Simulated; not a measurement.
# Bands by layer and vacuum level of the (100) face of LiPb (slab Li3Pb4), part 2 of 5

Wanted: the bands by layer, the work function or ionisation potential, and valence spectra of the (100) face of LiPb (slab Li3Pb4).

DFT, PBEsol, plane-wave PAW, default files, scalar-relativistic (the session's first sound run).

So far, work function, upper face (eV): step 3 (relaxing the atoms) 3.95.

## 4. Layer-resolved bands, DOS and potential

The main run: bands along the zone's path, each state's share in the top and middle regions, the DOS and the planar potential.

Input file input.yaml:

```yaml
crystal:
  lattice:
    - [3.5418427564, 0.0, 0.0]
    - [0.0, 3.5418427564, 0.0]
    - [0.0, 0.0, 23.6255282692]
  atoms:
    - { symbol: Pb, position: [1.0, 1.0, 0.714635762] }
    - { symbol: Li, position: [0.5, 0.5, 0.6433276522] }
    - { symbol: Pb, position: [1.0, 1.0, 0.574957959] }
    - { symbol: Li, position: [0.5, 0.5, 0.5] }
    - { symbol: Pb, position: [1.0, 1.0, 0.425042041] }
    - { symbol: Li, position: [0.5, 0.5, 0.3566723478] }
    - { symbol: Pb, position: [1.0, 1.0, 0.285364238] }
kpoints:
  mp_grid: { grid: [10, 10, 1] }
scf:
  occupations: { method: fermi_dirac, width: 0.05 }
  n_extra_bands: 10
hamiltonian:
  xc: pbesol
  pseudopotentials: { kind: paw }
output:
  forces: true
  write_potential: true
  volumetric_format: []
  efg: { contact_densities: true }
  dos:
    projected: true
    de: 0.05
    e_range: [-30, 12]
    method: { smearing: { sigma: 0.15, scheme: gaussian } }
  eigenstates:
    kpoints:
      - [0.5, 0.5, 0.0]
      - [0.475, 0.475, 0.0]
      - [0.45, 0.45, 0.0]
      - [0.425, 0.425, 0.0]
      - [0.4, 0.4, 0.0]
      - [0.375, 0.375, 0.0]
      # [... 40 more points ...]
      - [0.5, 0.42857143, 0.0]
      - [0.5, 0.46428571, 0.0]
    e_range: [-8.0, 4.0]
    unfold:
      supercell_matrix: [[1, 0, 0], [0, 1, 0], [0, 0, 1]]
      layers:
        axis: 3
        edges: [0.116056, 0.390857, 0.394507, 0.605493, 0.609142, 0.883943]
```

Started as:

```console
dft run input.yaml --threads 4 --pin off --max-ram 12288MiB --backend cpu --events-out ev --progress --plain --runs-dir out
```

Numbers of over 12 decimals in the logs are rounded to 6 here.

What it wrote:

```text
[...]
Pb: output.efg is read without spin–orbit coupling, which moves field gradients at and beside such atoms by some per cent and up to a factor of two; PAW files take it under magnetization.noncollinear and magnetization.spin_orbit
[...]
Crystal: 7 atoms, lattice volume = 296.374 Å³
Basis set: ecut = 420 eV, 5795 PW (Γ), exchange–correlation on 48×48×320 points (8 copies of the dense FFT grid, shifted against one another)
Bands: 43, of which v1, the nominal top of the filled ones, is band 33 counted from 1 (32 counted from 0)
Symmetry: 16 space group operations
[...]
k-points: 21 of 100
[...]
SCF iter   1: F=—  HF=-47629.683724 eV  |F-HF|=—  |Δ(HF+E_count)|=         —  Δρ=2.45e-3  dr2=3.83e-1  ethr=1.77e-3  ⟨swp⟩=11.3  Hψ=5087  notcnv=0  defer=11
[...]
SCF iter   7: F=-47629.655716 eV  HF=-47629.655716 eV  |F-HF|=2.45e-8  |Δ(HF+E_count)|=   1.49e-7  Δρ=3.01e-6  dr2=4.67e-8  ethr=1.54e-10  ⟨swp⟩=19.3  Hψ=8494  notcnv=0
SCF 1 converged in 7 iterations: F = -47629.655716 eV  dr2 = 4.67e-8
[...]
SCF converged after 7 iterations
Free energy (F): -47629.655716 eV
[...]
Internal energy: -47629.631258 eV  (E = F + TS)
E sigma→0 (E₀):  -47629.643487 eV
Entropy (-TS):   -0.024458 eV (-3.494 meV/atom)
Fermi energy:    2.851612 eV
[...]
--- Forces (eV/Å), atoms counted from 1 ---
  atom   1  Pb     0.00000000     0.00000000     0.06784946
  atom   2  Li     0.00000000     0.00000000     0.01098926
  atom   3  Pb    -0.00000000    -0.00000000    -0.03514231
  atom   4  Li     0.00000000     0.00000000     0.00000000
  atom   5  Pb     0.00000000    -0.00000000     0.03514231
  atom   6  Li     0.00000000     0.00000000    -0.01098926
  atom   7  Pb     0.00000000     0.00000000    -0.06784946
  max |Σ_I F_I| component: 1.39e-17 eV/Å
--- PAW observables at the nuclei: V_zz in 10²¹ V/m², potentials from the cell's mean, atoms counted from 1 ---
  atom   1  Pb V_zz =    +9.430321   η = 0.0000   by run symmetry: allowed
            electrostatic potential = -17471.492972 V   contact ρ = 16511660.847804 e/Å³
  atom   2  Li V_zz =    +0.025329   η = 0.0000   by run symmetry: allowed
            electrostatic potential = -164.831809 V   contact ρ = 93.046113 e/Å³
  atom   3  Pb V_zz =   -10.366496   η = 0.0000   by run symmetry: allowed
            electrostatic potential = -17471.527276 V   contact ρ = 16511555.961023 e/Å³
  atom   4  Li V_zz =    -0.025921   η = 0.0000   by run symmetry: allowed
            electrostatic potential = -164.473519 V   contact ρ = 92.957207 e/Å³
  atom   5  Pb V_zz =   -10.366496   η = 0.0000   by run symmetry: allowed
            electrostatic potential = -17471.527276 V   contact ρ = 16511555.961023 e/Å³
  atom   6  Li V_zz =    +0.025329   η = 0.0000   by run symmetry: allowed
            electrostatic potential = -164.831809 V   contact ρ = 93.046113 e/Å³
  atom   7  Pb V_zz =    +9.430321   η = 0.0000   by run symmetry: allowed
            electrostatic potential = -17471.492972 V   contact ρ = 16511660.847804 e/Å³
--- Band table (eV; the first three rows and the last of 21) ---
  k-point 0: bands = [... 29 lower, 2.9681, 4.6407, 5.2103, 5.2103, 5.7765, 5.7765, 6.5066, 6.9961, ... 6 higher]
  k-point 1: bands = [... 29 lower, 3.0793, 4.1442, 4.6413, 4.7835, 5.3469, 5.7023, 5.9096, 6.1371, ... 6 higher]
  k-point 2: bands = [... 29 lower, 2.3622, 2.8563, 3.3890, 3.8175, 4.1274, 5.1342, 5.7459, 6.2973, ... 6 higher]
  k-point 20: bands = [... 29 lower, 0.7617, 0.7617, 1.8972, 1.8972, 2.4647, 2.4647, 2.8137, 4.3505, ... 6 higher]
```

Elapsed: 21 s, on 4 threads of AMD EPYC 7R43, shared host; peak memory 0.98 GiB.

Numbers from this step:

| Property | Result |
| --- | --- |
| free energy | -47629.6557 eV |
| energy at zero smearing | -47629.6435 eV |
| smearing term TS | 0.02446 eV |
| Fermi energy | 2.852 eV |
| zero of energy | Fermi level |
| share of occupied states in no projected shell | 0.0057 of the occupied states in the window |
| DOS at the Fermi level | 2.906 states/eV/cell |
| work function, upper face | 4.013 eV |
| work function, lower face | 4.013 eV |

A(k,E), total over k along the path and E. Zero: Fermi level.

Ten even steps from '0' (0.01 eV⁻¹) to '9' (4.82 eV⁻¹), each cell a mean:
```
520021027767775520000012530025
100002237595455400023322131001
331001694730003311310000323233
002213769500002252000000235300
000468466431113641000000122310
555795571012221232000012342365
779737930000000024233321014577
765467431000000035400000027657
112794002310001344410001355621
667643100023332003263345641355
566200220000000003657765212466
420000003210001232331211233334
000000000123332100033334432000
000000000000000000013333100000
000000000000000000000000000000
000000000000000000000000000000
000000000000000000000000000000
331000000000000000000000000133
333100000000000000000000002333
113320000000000000000000233311
541232000000000000012333331145
234213300000000000233333113432
```
Columns: k along the path (Å⁻¹) from 0 to 3.03; rows upwards: E (eV) from -7.7 to 2.44.

A(k,E), top over k along the path and E. Zero: Fermi level.

Ten even steps from '0' (0.00 eV⁻¹) to '9' (1.76 eV⁻¹), each cell a mean:
```
100021026754344420000012420001
100002237464344300023322131001
331001693410001301310000212233
002213767300001252000000135300
000368444331113540000000122200
444695440002221132000013331354
568735610000000014233321013465
764344331000000025500000015657
112562002320001333410000245521
555322100023332001263234641145
333100120000000002447775212333
210000002200000121121211222112
000000000012222100012222210000
000000000000000000001111000000
000000000000000000000000000000
000000000000000000000000000000
000000000000000000000000000000
220000000000000000000000000022
333100000000000000000000002333
113310000000000000000000123311
431232000000000000002222331134
123213200000000000133333112321
```
Columns: k along the path (Å⁻¹) from 0 to 3.03; rows upwards: E (eV) from -7.7 to 2.44.

A(k,E), middle over k along the path and E. Zero: Fermi level.

Values in eV⁻¹, 12 rows by 16 columns, each cell a mean:
```
1.01 0.11 0.24 0.31 0.87 1.50 1.56 1.31 0.53 0.07 0.19 0.30 0.53 0.47 0.14 1.01
0.26 0.19 0.19 0.89 1.10 1.02 0.12 0.48 0.42 0.26 0.14 0.04 0.20 0.48 0.40 0.26
0.30 0.43 0.95 0.86 1.52 0.33 0.26 0.39 0.74 0.15 0.03 0.03 0.08 0.63 0.54 0.34
1.35 1.34 0.86 1.70 0.28 0.05 0.05 0.05 0.59 0.44 0.24 0.23 0.20 0.36 0.85 1.28
0.41 0.80 1.93 0.52 0.24 0.18 0.08 0.13 0.42 0.66 0.18 0.08 0.23 0.74 1.18 0.45
1.51 1.58 0.51 0.46 0.16 0.09 0.17 0.13 0.09 1.00 0.89 0.84 0.77 0.40 0.70 1.39
0.62 0.13 0.04 0.05 0.35 0.44 0.42 0.44 0.44 0.39 0.86 0.57 0.65 1.00 0.75 0.72
0.05 0.03 0.02 0.02 0.02 0.04 0.07 0.05 0.03 0.03 0.44 0.86 0.71 0.21 0.05 0.05
0.05 0.03 0.01 0.01 0.01 0.01 0.01 0.01 0.01 0.01 0.03 0.05 0.04 0.03 0.03 0.05
0.55 0.21 0.02 0.01 0.01 0.00 0.00 0.00 0.00 0.01 0.02 0.02 0.02 0.04 0.24 0.55
0.37 0.57 0.29 0.02 0.00 0.00 0.00 0.00 0.00 0.01 0.03 0.06 0.17 0.50 0.57 0.37
0.86 0.58 0.47 0.35 0.01 0.00 0.00 0.00 0.00 0.12 0.53 0.65 0.58 0.32 0.63 0.86
```
Columns: k along the path (Å⁻¹) from 0 to 3.03; rows upwards: E (eV) from -7.7 to 2.44.

Peaks of A(k,E) at the labelled points: for each region the eleven nearest the zero at most, each over 6 % of that point's highest, and the highest may be left out; weight and spread sum the levels within three half widths or 0.3 eV, so near peaks share levels. Peaks of the spectral function, the first 40 of 70 rows:

```tsv
point	weight on	E (eV)	A (1/eV)	weight near the peak	rms spread of levels (eV)
M	total	-5.66	3.351	1	0
M	total	-2.64	6.618	2	0
M	total	-2.1	6.604	2	0
M	total	-0.96	6.665	2	0
M	total	-0.38	6.838	2	0
M	total	-0.04	3.808	1	0
M	total	1.5	3.347	1	0
M	total	2.38	4.738	2	0.063
M	total	2.44	4.743	2	0.063
M	top	-6.96	1.152	0.338	0
M	top	-6.1	1.206	0.36	0
M	top	-5.66	0.883	0.259	0
M	top	-2.64	1.164	0.34	0
M	top	-2.1	2.062	0.633	0
M	top	-0.96	2.53	0.769	0
M	top	-0.38	1.99	0.577	0
M	top	-0.04	1.088	0.283	0
M	top	1.5	1.292	0.395	0
M	top	2.44	0.438	0.157	0.063
M	middle	-6.98	1.162	0.306	0
M	middle	-6.1	0.976	0.275	0
M	middle	-5.64	1.525	0.464	0
M	middle	-2.64	4.152	1.278	0
M	middle	-2.1	2.352	0.695	0
M	middle	-0.96	1.592	0.46	0
M	middle	-0.38	2.775	0.821	0
M	middle	-0.04	1.561	0.414	0
M	middle	1.5	0.75	0.207	0
M	middle	2.36	3.79	1.632	0.063
Γ	total	-3.3	3.206	1	0
Γ	total	-1.86	3.191	1	0
Γ	total	0.12	3.225	1	0
Γ	total	1.8	3.417	1	0
Γ	total	2.36	6.681	2	0
Γ	top	-3.3	0.864	0.269	0
Γ	top	-1.86	1.258	0.395	0
Γ	top	0.12	1.185	0.369	0
Γ	top	1.78	1.042	0.312	0
Γ	top	2.36	1.232	0.356	0
Γ	middle	-3.3	1.409	0.441	0
```

The DOS has structure finer than the step of the table below, so its rows give means over 1 eV, whole bins alone (the curve runs from -18.7 to 3.17 eV). Peaks (eV: height): total -16.6: 112; Pb 6p -2.1: 3.96, -1.7: 4.31, -0.4: 3.94, 2.9: 3.04; Pb 6s -8.7: 2.89, -8.3: 2.72, -7.9: 2.44, -7.5: 2.37; Li 2s -9.9: 0.461, -9.6: 0.453, -9.2: 0.355, -2.9: 0.234.

* holds the states left over by the projection beside any projected weight of its own. Table of DOS by E, zero at the Fermi level; means over each step; values in states/eV/cell:

```tsv
E (eV)	total	Pb 6p	Pb 6s	Li 2s	Li 2p*	Pb 5d
-18	0	0	0	0	0	0
-17	29.0	0.0298	0.0116	0.0193	0	28.9
-16	11.0	0.0124	0.00409	0.00298	0	11.0
-15	0	0	0	0	0	0
-14	0	0	0	0	0	0
-13	0	0	0	0	0	0
-12	0	0	0	0	0	0
-11	0.0141	2.8e-4	0.00738	0.00640	1.0e-5	0
-10	1.01	0.0685	0.610	0.328	0.00184	1.0e-3
-9	2.40	0.269	1.87	0.242	0.00890	0.00793
-8	2.59	0.360	2.16	0.0494	0.00901	0.00768
-7	1.58	0.171	1.40	0.00368	0.00405	0.00334
-6	0.404	0.0293	0.374	6.5e-5	4.7e-4	1.8e-4
-5	0.00240	3.0e-5	0.00237	0	1.1e-6	0
-4	0.185	0.149	0.00100	0.0326	0.00257	2.6e-4
-3	2.04	1.73	0.0751	0.198	0.0379	0.00461
-2	3.70	3.27	0.182	0.140	0.100	0.00832
-1	3.26	2.81	0.240	0.0970	0.107	0.00800
0	3.08	2.62	0.263	0.0669	0.123	0.00756
1	2.82	2.39	0.221	0.0627	0.138	0.00667
2	2.75	2.29	0.144	0.0746	0.233	0.00525
```

Simulated valence spectra by photon energy, shown to 13 eV, since a deeper line would dwarf them at some energies; the 100 % can be that line's tail at the edge; this run's widths, added to any smearing of the DOS itself: Gaussian 0.2 eV, Lorentzian 0.1 eV. The intensity by binding energy, zero at the Fermi level; values in % of the maximum within 13 eV:

```tsv
binding energy (eV)	21.2 eV	40.8 eV	1486.7 eV	9251.7 eV
-1.0	1.03	1.65	1.34	0.922
-0.5	2.39	3.05	2.49	1.94
0.0	36.5	37.3	31.0	27.6
0.5	93.2	95.4	78.1	69.8
1.0	71.4	73.1	59.3	52.7
1.5	82.7	83.5	66.3	58.6
2.0	91.4	89.4	73.2	65.0
2.5	63.3	61.4	49.0	43.0
3.0	48.2	45.4	38.0	33.4
3.5	19.6	18.8	15.5	13.3
4.0	4.07	4.88	4.03	3.07
4.5	0.932	2.16	2.02	1.26
5.0	0.652	1.99	2.11	1.33
5.5	0.897	2.06	4.26	3.51
6.0	3.17	2.79	16.0	15.6
6.5	6.93	4.65	31.5	31.5
7.0	13.0	7.98	57.9	58.3
7.5	19.8	12.2	83.6	84.2
8.0	21.2	14.5	83.4	83.6
8.5	24.1	17.4	94.9	94.9
9.0	20.6	17.3	77.9	77.5
9.5	13.7	15.1	43.0	41.8
10.0	10.1	13.8	28.8	27.1
10.5	2.45	7.59	9.60	7.00
11.0	0.349	6.49	5.48	2.22
11.5	-	7.65	6.02	2.07
12.0	-	9.33	7.11	2.24
12.5	-	11.7	8.77	2.63
```

Maxima picked by a test of local sharpness, so broad peaks and shoulders can be missing; peaks within 0.45 eV of a curve's cut are left out. Valence peaks, by row:

```tsv
photon energy (eV)	binding energy (eV)	height (% of the maximum within 13 eV)	main shell	its share (%)
21.2	9.55	13.87	Pb 6s	40.12
21.2	8.75	25.6	Pb 6s	53.54
21.2	8.35	25.07	Pb 6s	52.96
21.2	7.9	22.37	Pb 6s	54.98
21.2	2.05	91.74	Pb 6p	96.42
21.2	1.7	100	Pb 6p	96.72
21.2	0.45	94.48	Pb 6p	96.67
40.8	16.6	23845	Pb 5d	99.99
40.8	9.6	15.7	Li 2s	47.71
40.8	8.75	19.26	Pb 6p	46.27
40.8	8.4	17.83	Pb 6p	55.86
40.8	7.9	14.81	Pb 6p	61.32
40.8	1.7	100	Pb 6p	93.37
40.8	0.45	96.26	Pb 6p	94.48
1487	16.6	17369	Pb 5d	99.98
1487	8.75	100	Pb 6s	88.42
1487	8.4	97.32	Pb 6s	87.92
1487	7.85	89.1	Pb 6s	88.6
1487	7.55	84.57	Pb 6s	89.46
1487	2.05	73.42	Pb 6p	86.19
1487	1.7	80.16	Pb 6p	85.7
1487	0.45	79.34	Pb 6p	81.17
9252	16.6	4790	Pb 5d	99.95
9252	8.75	100	Pb 6s	92.68
9252	8.4	97.4	Pb 6s	91.97
9252	7.85	89.45	Pb 6s	92.26
9252	7.55	85.1	Pb 6s	92.93
9252	2.05	65.13	Pb 6p	86.87
9252	1.7	70.98	Pb 6p	86.36
9252	0.45	70.93	Pb 6p	80.85
```

From the Fermi level. Table of planar mean, electrostatic potential by z:

```tsv
z (Å)	planar mean, electrostatic potential (eV)
0	4.01
1	4.01
2	4.01
3	4.01
4	3.98
5	3.52
6	-3.30
7	-8.82
8	-1.30
9	-1.64
10	-9.23
11	-1.64
12	-1.79
13	-6.46
14	-8.23
15	-1.92
16	-2.75
17	-8.91
18	1.55
19	3.83
20	4.00
21	4.01
22	4.01
23	4.01
```

Window up to 3.2 eV. Shell moments, by row:

```tsv
element	shell	occupied states an atom	centre of occupied part (eV)	rms width of occupied part (eV)	centre up to the window's top (eV)	rms width up to the window's top (eV)
Pb	6s	1.773	-7.539	2.252	-6.901	3.165
Pb	6p	2.614	-2.219	2.268	-0.6183	2.642
Pb	5d	9.99	-16.58	0.4453	-16.57	0.6014
Li	2s	0.3838	-6.446	3.928	-3.775	5.24
Li	2p*	0.1124	-1.884	2.001	1.025	2.267
```

Recipe: projected DOS times atomic cross section and asymmetry factor (linear light, 0° from the polarisation), occupied states only, Fermi edge at 300 K, a Lorentzian width of 0.1 eV growing by 0 eV per eV of binding energy, and a resolution of 0.2 eV. Each atom is damped by exp[−depth/(λ cos θ)], θ = 30° from the normal, λ from the universal curve. Curves are cut 10 eV under the photon energy, above any shell that the free atom's threshold puts out of reach, or at the lower edge of the window: 11.2 eV at 21.2 eV, 18.8 eV at 40.8 eV, 18.8 eV at 1486.7 eV and 18.8 eV at 9251.7 eV. A star in tables and legends marks shells that hold the states left over by the projection (0.6 % of the filled ones), a stand-in for orbitals that the files don't project on. Matrix elements of the solid and inelastic losses aren't modelled, nor non-dipole terms, which matter above 3 keV.

How the area divides among the shells (%):

```tsv
shell	21.2 eV	40.8 eV	1486.7 eV	9251.7 eV
Pb 6s	12.2	0.0	2.8	9.4
Pb 6p	83.4	2.1	2.1	6.1
Pb 5d	0.0	97.7	95.1	84.5
Li 2s	4.3	0.2	0.0	0.0
```

Cross sections used, in Mb an electron:

```tsv
shell	21.2 eV	40.8 eV	1486.7 eV	9251.7 eV
Pb 6s	0.31	0.029	4.9e-4	2.0e-5
Pb 6p	0.99	0.16	2.8e-4	9.6e-6
Pb 5d	-	4.5	0.0037	4.3e-5
Li 2s	0.47	0.14	1.1e-5	2.9e-8
```

Regions along c: top from 14.4 to 20.9 Å, middle from 9.3 to 14.3 Å.

States with weight above 0.08 nearest the zero at M of the zone, within the window kept, -8.0 to 2.4 eV (levels that the program groups as degenerate share a row):

```tsv
E (eV)	weight, total	weight, top	weight, middle
-6.97	1.00	0.34	0.31
-6.11	1.00	0.36	0.28
-5.65	1.00	0.26	0.46
-2.64	2.00	0.34	1.28
-2.09	2.00	0.63	0.69
-0.95	2.00	0.77	0.46
-0.39	2.00	0.58	0.82
-0.04	1.00	0.28	0.41
1.50	1.00	0.40	0.21
2.34	1.00	0.07	0.83
```

States with weight above 0.08 nearest the zero at Γ of the zone, within the window kept, -8.0 to 2.4 eV (levels that the program groups as degenerate share a row):

```tsv
E (eV)	weight, total	weight, top	weight, middle
-3.30	1.00	0.27	0.44
-1.85	1.00	0.40	0.20
0.12	1.00	0.37	0.25
1.79	1.00	0.31	0.34
2.36	2.00	0.36	1.25
```

States with weight above 0.08 nearest the zero at X of the zone, within the window kept, -8.0 to 2.4 eV (levels that the program groups as degenerate share a row):

```tsv
E (eV)	weight, total	weight, top	weight, middle
-7.65	1.00	0.37	0.26
-7.17	1.00	0.27	0.44
-3.83	1.00	0.13	0.72
-3.40	1.00	0.23	0.52
-2.58	1.00	0.43	0.14
-2.40	1.00	0.35	0.29
-2.07	1.00	0.27	0.43
-0.42	1.00	0.39	0.22
1.89	1.00	0.35	0.28
```

The largest force component on a free atom is 0.068 eV/Å, so the geometry isn't quite at rest for these settings. The work function differs by 0.06 eV from that of the relaxation's coarser mesh, a measure of the mesh error. At the Fermi level the DOS is 2.91 states/eV a cell, and on the broadened curves Pb 6p holds 83 % of the total there.

(Part 2 of 5 ends here.)

[Logs are printed without paths, hosts, clocks, repeated set-up lines and the standing remarks that a program may print on its own settings, such as how far it seeks lower states.]

[Hosts, paths, dates, database ids (printed as entryN), source tags and the programs' standing remarks are cut or masked in the printed files.]

[Maps of the electrostatic potential energy from the program leave out the sawtooth potential of an applied field or a dipole correction, so their vacuum need not be flat; work functions include it.]
